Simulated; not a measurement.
## InAs (F-43m) under biaxial strain in the (111) plane

Aim: how do the optical modes of InAs (F-43m) shift and split under this strain?

Program: an electronic-structure code. Level of theory: DFT PBEsol, scalar-relativistic, plane waves, PAW; PAW set soft_1. Results are calculated unless marked as measured.

Report form: the programs' logs are mostly left out.

The database entry behind the starting cell differs from later determinations by our own check (about 0.4 % short), so it need not match the best structure at ambient conditions.

**1. Set-up**

Symmetry: F-43m, No. 216, cubic system. Conventional cell: a = 6.036 Å, b = 6.036 Å, c = 6.036 Å, α = 90.00°, β = 90.00°, γ = 90.00°. As has 4 In at 2.61 Å nearest. Nearest to In lie 4 As at 2.61 Å. Farther neighbours are not listed.

**2. Bringing the structure to rest**

The cell and atoms are relaxed, since residual forces and stress would shift the frequencies.

The input, input.yaml:

```yaml
crystal:
  lattice:
    - [0.0, 3.018, 3.018]
    - [3.018, 0.0, 3.018]
    - [3.018, 3.018, 0.0]
  atoms:
    - { symbol: As, position: [0.75, 0.75, 0.75] }
    - { symbol: In, position: [0.0, 0.0, 0.0] }
kpoints:
  mp_grid: { grid: [12, 12, 12] }
hamiltonian:
  xc: pbesol
  pseudopotentials: { kind: paw, paw: { folder: soft_1 }, xc_functional: pbe }
scf:
  occupations: { method: gaussian, width: 0.1 }
output:
  forces: true
  stress: true
  eigenvalues: true
relax:
  adjacent_minimum: "off"
  f_tol: 0.005
  max_steps: 80
  cell: { stress_tol: 0.05 }
```

On the command line:

```console
dft run input.yaml --threads 4 --pin off --max-ram 10240MiB --backend cpu --events-out ev --progress --plain --runs-dir out
```

It took 13 s on 4 threads of Arm Neoverse N1, shared host; peak memory 0.43 GiB; 50 s of CPU time.

Relaxation path:

```tsv
step	energy less that of the first step (eV)	largest force component (eV/Å)	pressure (GPa)	volume (Å³)
1	0.0000	0.0000	1.51	54.98
2	-0.0056	0.0000	-0.46	56.87
3	-0.0063	0.0000	-0.02	56.42
4*	-0.0065	0.0000	-0.02	56.42
```

Relaxation steps marked * repeat the geometry before them on a plane-wave basis chosen anew for their cell, so energy and pressure can jump there.

Forces are held to the 24 operations that the run works with; a distortion that breaks them can't arise in this run.

```tsv
conventional cell, symmetrised	before	after	change
a (Å)	6.036	6.088	+0.9 %
b (Å)	6.036	6.088	+0.9 %
c (Å)	6.036	6.088	+0.9 %
volume (Å³/atom)	27.49	28.21	+2.6 %
```

Final coordinates:

```xyz
2
Lattice="0.0000 3.0441 3.0441 3.0441 0.0000 3.0441 3.0441 3.0441 0.0000" Properties=species:S:1:pos:R:3 pbc="T T T"
As    4.5661    4.5661    4.5661
In    0.0000    0.0000    0.0000
```

This step gave:

```
pressure          : -0.02058 GPa
volume per atom   : 28.21 Å³
gap on the k-mesh : 0 eV
```

In this step the volume went from 27.49 to 28.21 Å³/atom.

**3. Tight relaxation**

At this level the gap closes at Γ, and partly filled states there would soften the modes. So, after a tight relaxation on a Γ-centred mesh that is not shown, the volume is relaxed again on 12×12×12 points shifted off Γ, the mesh of all runs that follow.

input.yaml, the sections that differ from step 2:

```yaml
crystal:
  lattice:
    - [0.0, 3.0435680483, 3.0435680483]
    - [3.0435680483, 0.0, 3.0435680483]
    - [3.0435680483, 3.0435680483, 0.0]
  atoms:
    - { symbol: As, position: [0.75, 0.75, 0.75] }
    - { symbol: In, position: [0.0, 0.0, 0.0] }
kpoints:
  mp_grid: { grid: [12, 12, 12], shift: [0.5, 0.5, 0.5] }
scf:
  occupations: { method: gaussian, width: 0.015 }
relax:
  adjacent_minimum: "off"
  f_tol: 0.001
  max_steps: 60
  cell: { stress_tol: 0.01, fix: [shape] }
# hamiltonian, output: as in step 2
```

The job ended after 25 s (4 threads; peak memory 0.52 GiB; 98 s of CPU time).

Little changed from the start: no atom moved by 0.005 Å and no cell edge by 0.1 %.

Numbers from this step:

- pressure: -0.001457 GPa
- gap on the k-mesh: 0.3532 eV
- volume per atom: 28.20 Å³

The largest force component left is 0.60 meV/Å and the pressure is -0.001 GPa, within the tolerances set. The cell now holds 28.20 Å³/atom.

**4. Modes at rest**

The force constants come from the linear response of the density to a displacement.

The modes at rest are the reference of the series.

input.yaml, the sections that differ from step 3:

```yaml
crystal:
  lattice:
    - [0.0, 3.0436657556, 3.0436657556]
    - [3.0436657556, 0.0, 3.0436657556]
    - [3.0436657556, 3.0436657556, 0.0]
  atoms:
    - { symbol: As, position: [0.7499795412, 0.7499795412, 0.7499795412] }
    - { symbol: In, position: [2.04588e-05, 2.04588e-05, 2.04588e-05] }
output:
  eigenvalues: true
phonons:
  method: dfpt
# kpoints, hamiltonian, scf: as in step 3
# relax: removed
```

Wall time 64 s (4 threads); peak memory 1.5 GiB; 4.1 min of CPU time.

Numbers from this step:

```
sum-rule residual before enforcement                    : 4.61e-5 eV/Å²
highest optical mode at the zone centre (no LO-TO term) : 209.5 cm⁻¹
lowest optical zone-centre mode                         : 209.5 cm⁻¹
```

Patterns of degenerate modes are one choice out of their space. The modes at Γ (shares of kinetic energy by element, %):

```tsv
mode	frequency (cm⁻¹)	As %	In %
1	0.0	39	61
2	0.0	39	61
3	0.0	39	61
4	209.5	61	39
5	209.5	61	39
6	209.5	61	39
```

Displacements in mode 5 (209.5 cm⁻¹), the largest set to 1:
```
As1  0.00  1.00 -1.00
In2  0.00 -0.65  0.65
```

Before it was imposed, the acoustic sum rule was missed by 4.6e-5 eV/Å². Small misses are needed for a sound result but don't prove that mesh and cutoff are converged. The lowest optical mode is real, 209 cm⁻¹.

**5. Relaxation of a member: biaxial strain of +4 % in the (111) plane**

The cell takes a biaxial strain of +4 % in the (111) plane. The strained lengths are held, while the rest of the cell and the atoms relax.

input.yaml, the sections that differ from step 4:

```yaml
crystal:
  lattice:
    - [-0.1171135352, 3.0482988508, 3.0482988508]
    - [3.0482988508, -0.1171135352, 3.0482988508]
    - [3.0482988508, 3.0482988508, -0.1171135352]
  atoms:
    - { symbol: As, position: [0.7474410537, 0.7474410537, 0.7474410537] }
    - { symbol: In, position: [0.0025589463, 0.0025589463, 0.0025589463] }
  conventional_axes: [[-1, 1, 0], [0, -1, 1], [1, 1, 1]]
output:
  forces: true
  stress: true
  eigenvalues: true
relax:
  adjacent_minimum: "off"
  f_tol: 0.001
  max_steps: 60
  cell: { stress_tol: 0.01, fix: [a, b, angles] }
# kpoints, hamiltonian, scf: as in step 4
# phonons: removed
```

It took 47 s on 4 threads; peak memory 0.54 GiB; 3.1 min of CPU time.

Step by step:

```tsv
step	energy less that of the first step (eV)	largest force component (eV/Å)	pressure (GPa)	volume (Å³)
1	0.0000	0.0325	-2.87	59.91
2	-0.0005	0.0297	-2.60	59.45
3	-0.0008	0.0022	-2.68	59.59
4	-0.0008	0.0000	-2.67	59.58
5*	-0.0007	0.0000	-2.67	59.58
```

Relaxation steps marked * repeat the geometry before them on a plane-wave basis chosen anew for their cell, so energy and pressure can jump there.

Forces are held to the 6 operations that the run works with; a distortion that breaks them can't arise in this run.

```tsv
conventional cell, symmetrised	before	after	change
a (Å)	4.477	4.477	+0.0 %
b (Å)	4.477	4.477	+0.0 %
c (Å)	10.357	10.299	-0.6 %
volume (Å³/atom)	29.96	29.79	-0.6 %
```

The relaxed structure:

```xyz
2
Lattice="-0.1283 3.0372 3.0372 3.0372 -0.1283 3.0372 3.0372 3.0372 -0.1283" Properties=species:S:1:pos:R:3 pbc="T T T"
As    4.4398    4.4398    4.4398
In    0.0198    0.0198    0.0198
```

Numbers from this step:

```
pressure          : -2.669 GPa
gap on the k-mesh : 0.2362 eV
volume per atom   : 29.79 Å³
```

The largest force component left is 0.028 meV/Å.

**6. Zone-centre modes of the member: biaxial strain of +4 % in the (111) plane**

The zone-centre modes follow for biaxial strain of +4 % in the (111) plane.

input.yaml, the sections that differ from step 5:

```yaml
crystal:
  lattice:
    - [-0.1282516448, 3.0371607412, 3.0371607412]
    - [3.0371607412, -0.1282516448, 3.0371607412]
    - [3.0371607412, 3.0371607412, -0.1282516448]
  atoms:
    - { symbol: As, position: [0.746671218, 0.746671218, 0.746671218] }
    - { symbol: In, position: [0.003328782, 0.003328782, 0.003328782] }
output:
  eigenvalues: true
phonons:
  method: dfpt
# kpoints, hamiltonian, scf: as in step 5
# relax: removed
```

The job ended after 75 s (4 threads; peak memory 1.6 GiB; 4.7 min of CPU time).

Numbers from this step:

- sum-rule residual before enforcement: 6.66e-5 eV/Å²
- highest optical mode at the zone centre (no LO-TO term): 202.7 cm⁻¹
- lowest optical zone-centre mode: 188.4 cm⁻¹

Patterns of degenerate modes are one choice out of their space. Modes at Γ, with each element's share of the kinetic energy:

```tsv
mode	frequency (cm⁻¹)	As %	In %
1	0.0	39	61
2	0.0	39	61
3	0.0	39	61
4	188.4	61	39
5	188.4	61	39
6	202.7	61	39
```

Displacements in mode 5 (188.4 cm⁻¹), the largest set to 1:
```
As1 -0.41  1.00 -0.59
In2  0.27 -0.65  0.38
```

Displacements in mode 6 (202.7 cm⁻¹), the largest set to 1:
```
As1  1.00  1.00  1.00
In2 -0.65 -0.65 -0.65
```

Without the LO-TO term the lowest optical mode is real, 188 cm⁻¹, and the highest lies at 202.7 cm⁻¹.

Between step 4 and this run (strain 4 %) the value for the highest optical mode at the zone centre (no LO-TO term) moves from 209 cm⁻¹ to 203 cm⁻¹ (-3 %).

**7. A member of the series: biaxial strain of -4 % in the (111) plane**

The cell takes a biaxial strain of -4 % in the (111) plane. The strained lengths are held, while the rest of the cell and the atoms relax.

input.yaml, the sections that differ from step 6:

```yaml
crystal:
  lattice:
    - [0.1199369591, 3.0418560844, 3.0418560844]
    - [3.0418560844, 0.1199369591, 3.0418560844]
    - [3.0418560844, 3.0418560844, 0.1199369591]
  atoms:
    - { symbol: As, position: [0.7528511779, 0.7528511779, 0.7528511779] }
    - { symbol: In, position: [-0.0028511779, -0.0028511779, -0.0028511779] }
  conventional_axes: [[-1, 1, 0], [0, -1, 1], [1, 1, 1]]
output:
  forces: true
  stress: true
  eigenvalues: true
relax:
  adjacent_minimum: "off"
  f_tol: 0.001
  max_steps: 60
  cell: { stress_tol: 0.01, fix: [a, b, angles] }
# kpoints, hamiltonian, scf: as in step 6
# phonons: removed
```

The job ended after 34 s (4 threads; peak memory 0.52 GiB; 2.2 min of CPU time).

Step by step:

```tsv
step	energy less that of the first step (eV)	largest force component (eV/Å)	pressure (GPa)	volume (Å³)
1	0.0000	0.0743	4.04	52.96
2	-0.0017	0.0252	3.32	53.40
3	-0.0019	0.0006	3.47	53.32
4*	-0.0020	0.0006	3.47	53.32
```

Relaxation steps marked * repeat the geometry before them on a plane-wave basis chosen anew for their cell, so energy and pressure can jump there.

The run keeps the 6 symmetry operations that it works with, so distortions that break them were not tested.

```tsv
conventional cell, symmetrised	before	after	change
a (Å)	4.132	4.132	-0.0 %
b (Å)	4.132	4.132	-0.0 %
c (Å)	10.745	10.817	+0.7 %
volume (Å³/atom)	26.48	26.66	+0.7 %
```

The atoms that moved most (Å, as changes of fractional coordinates times the final cell):

```tsv
atom	dx	dy	dz	length
As1	0.006	0.006	0.006	0.011
In2	-0.006	-0.006	-0.006	0.011
```

Final coordinates:

```xyz
2
Lattice="0.1337 3.0556 3.0556 3.0556 0.1337 3.0556 3.0556 3.0556 0.1337" Properties=species:S:1:pos:R:3 pbc="T T T"
As    4.7080    4.7080    4.7080
In   -0.0242   -0.0242   -0.0242
```

This step gave:

| Item | Value |
| --- | --- |
| pressure | 3.467 GPa |
| gap on the k-mesh | 0.1613 eV |
| volume per atom | 26.66 Å³ |

The largest force component left is 0.57 meV/Å.

**8. Zone-centre modes of the member: biaxial strain of -4 % in the (111) plane**

The zone-centre modes follow for biaxial strain of -4 % in the (111) plane.

input.yaml, the sections that differ from step 7:

```yaml
crystal:
  lattice:
    - [0.1337290947, 3.05564822, 3.05564822]
    - [3.05564822, 0.1337290947, 3.05564822]
    - [3.05564822, 3.05564822, 0.1337290947]
  atoms:
    - { symbol: As, position: [0.7538783154, 0.7538783154, 0.7538783154] }
    - { symbol: In, position: [-0.0038783154, -0.0038783154, -0.0038783154] }
output:
  eigenvalues: true
phonons:
  method: dfpt
# kpoints, hamiltonian, scf: as in step 7
# relax: removed
```

Elapsed: 68 s, on 4 threads; peak memory 1.5 GiB.

This step gave:

```
sum-rule residual before enforcement                    : 3.71e-5 eV/Å²
highest optical mode at the zone centre (no LO-TO term) : 224.8 cm⁻¹
lowest optical zone-centre mode                         : 221.7 cm⁻¹
```

Patterns of degenerate modes are one choice out of their space. Modes at Γ, with each element's share of the kinetic energy:

```tsv
mode	frequency (cm⁻¹)	As %	In %
1	0.0	39	61
2	0.0	39	61
3	0.0	39	61
4	221.7	61	39
5	224.8	61	39
6	224.8	61	39
```

Without the LO-TO term the lowest optical mode is real, 222 cm⁻¹, and the highest lies at 224.8 cm⁻¹.

Between step 4 and this run (strain -4 %) the value for the highest optical mode at the zone centre (no LO-TO term) moves from 209 cm⁻¹ to 225 cm⁻¹ (+7 %).

**9. The series together**

The members are set side by side, also those not shown above.

Stress is positive in compression; energies are extrapolated to zero smearing, and E0 is that at rest; the edges not held and the atoms are relaxed in each cell; all runs use 12×12×12 k points and Gaussian smearing of 0.015 eV. State of the crystal along the series:

```tsv
strain (%)	in-plane stress (GPa)	free strain along [111] (%)	E - E0 (meV/atom)
-4	5.199	2.591	34.99
-3	3.802	1.911	19.39
-2	2.469	1.248	8.497
-1	1.205	0.6023	2.104
0	0.006575	0	0
1	-1.109	-0.6184	1.962
2	-2.151	-1.205	7.756
3	-3.116	-1.772	17.14
4	-4.003	-2.321	29.86
```

Optical modes are counted from below at rest and tracked from member to member by their patterns, and modes that stay within 0.3 cm⁻¹ of each other stand once; labels, where given, are those at rest; the edges not held and the atoms are relaxed in each cell; all runs use 12×12×12 k points and Gaussian smearing of 0.015 eV. Optical modes along the series:

```tsv
strain (%)	optical mode 1, doublet (cm⁻¹)	optical mode 2, singlet (cm⁻¹)
-4	224.8	221.7
-3	221.6	218.1
-2	218	214.9
-1	214	212.1
0	209.5	209.5
1	204.7	207.5
2	199.5	205.7
3	194.1	204.1
4	188.4	202.7
```

Value and slope at zero strain of a cubic (a lower polynomial where under five rows exist) through the rows within 2 % of rest. Slopes at rest:

```tsv
mode	frequency (cm⁻¹)	shift per percent of strain (cm⁻¹)	shift per GPa of compressive stress (cm⁻¹)
optical mode 1, doublet	209.5	-4.66	4.03
optical mode 2, singlet	209.5	-2.29	1.98
```

**10. What came out**

| Property | Result |
| --- | --- |
| members | 9 |
| highest optical mode at the zone centre (no LO-TO term), at rest | 209.5 cm⁻¹ |
| biaxial modulus in the (111) plane | 116 GPa |
| optical mode 1, doublet, shift per percent | -4.66 cm⁻¹ |
| optical mode 2, singlet, shift per percent | -2.29 cm⁻¹ |

What this shows: The stress changes by 1.16 GPa for each percent, a biaxial modulus of 116 GPa in the (111) plane. For each percent the free edge responds with -0.61 %. The strain lowers the symmetry: the level at 209.5 cm⁻¹ splits, into 224.8 and 221.7 cm⁻¹ at -4 %. The fastest shift in the table of slopes is -4.7 cm⁻¹ for each percent (optical mode 1, doublet), or 4.0 cm⁻¹ for each GPa of compressive stress. For small strain, the measured shift of a line that Raman or infrared light can see, divided by its slope, estimates the stress, if the state of stress is of this kind. These are harmonic frequencies at zero temperature: anharmonic shifts, linewidths and thermal expansion are left out. The PAW files were made for PBE; the program adapts parts of them to the functional of the run, but their partial waves stay those of PBE, an approximation that was not tested in this session. Only the zone centre was solved, so an instability at another wavevector cannot show here. The k mesh is shifted off Γ, so the gap on the mesh misses a band edge that lies there. The shift also lowers the symmetry that the program can use, which splits degenerate modes slightly; labels are left out.

[Logs are printed without paths, hosts, clocks, repeated set-up lines and the standing remarks that a program may print on its own settings, such as how far it seeks lower states.]

[Hosts, paths, dates, database ids (printed as entryN), source tags and the programs' standing remarks are cut or masked in the printed files.]
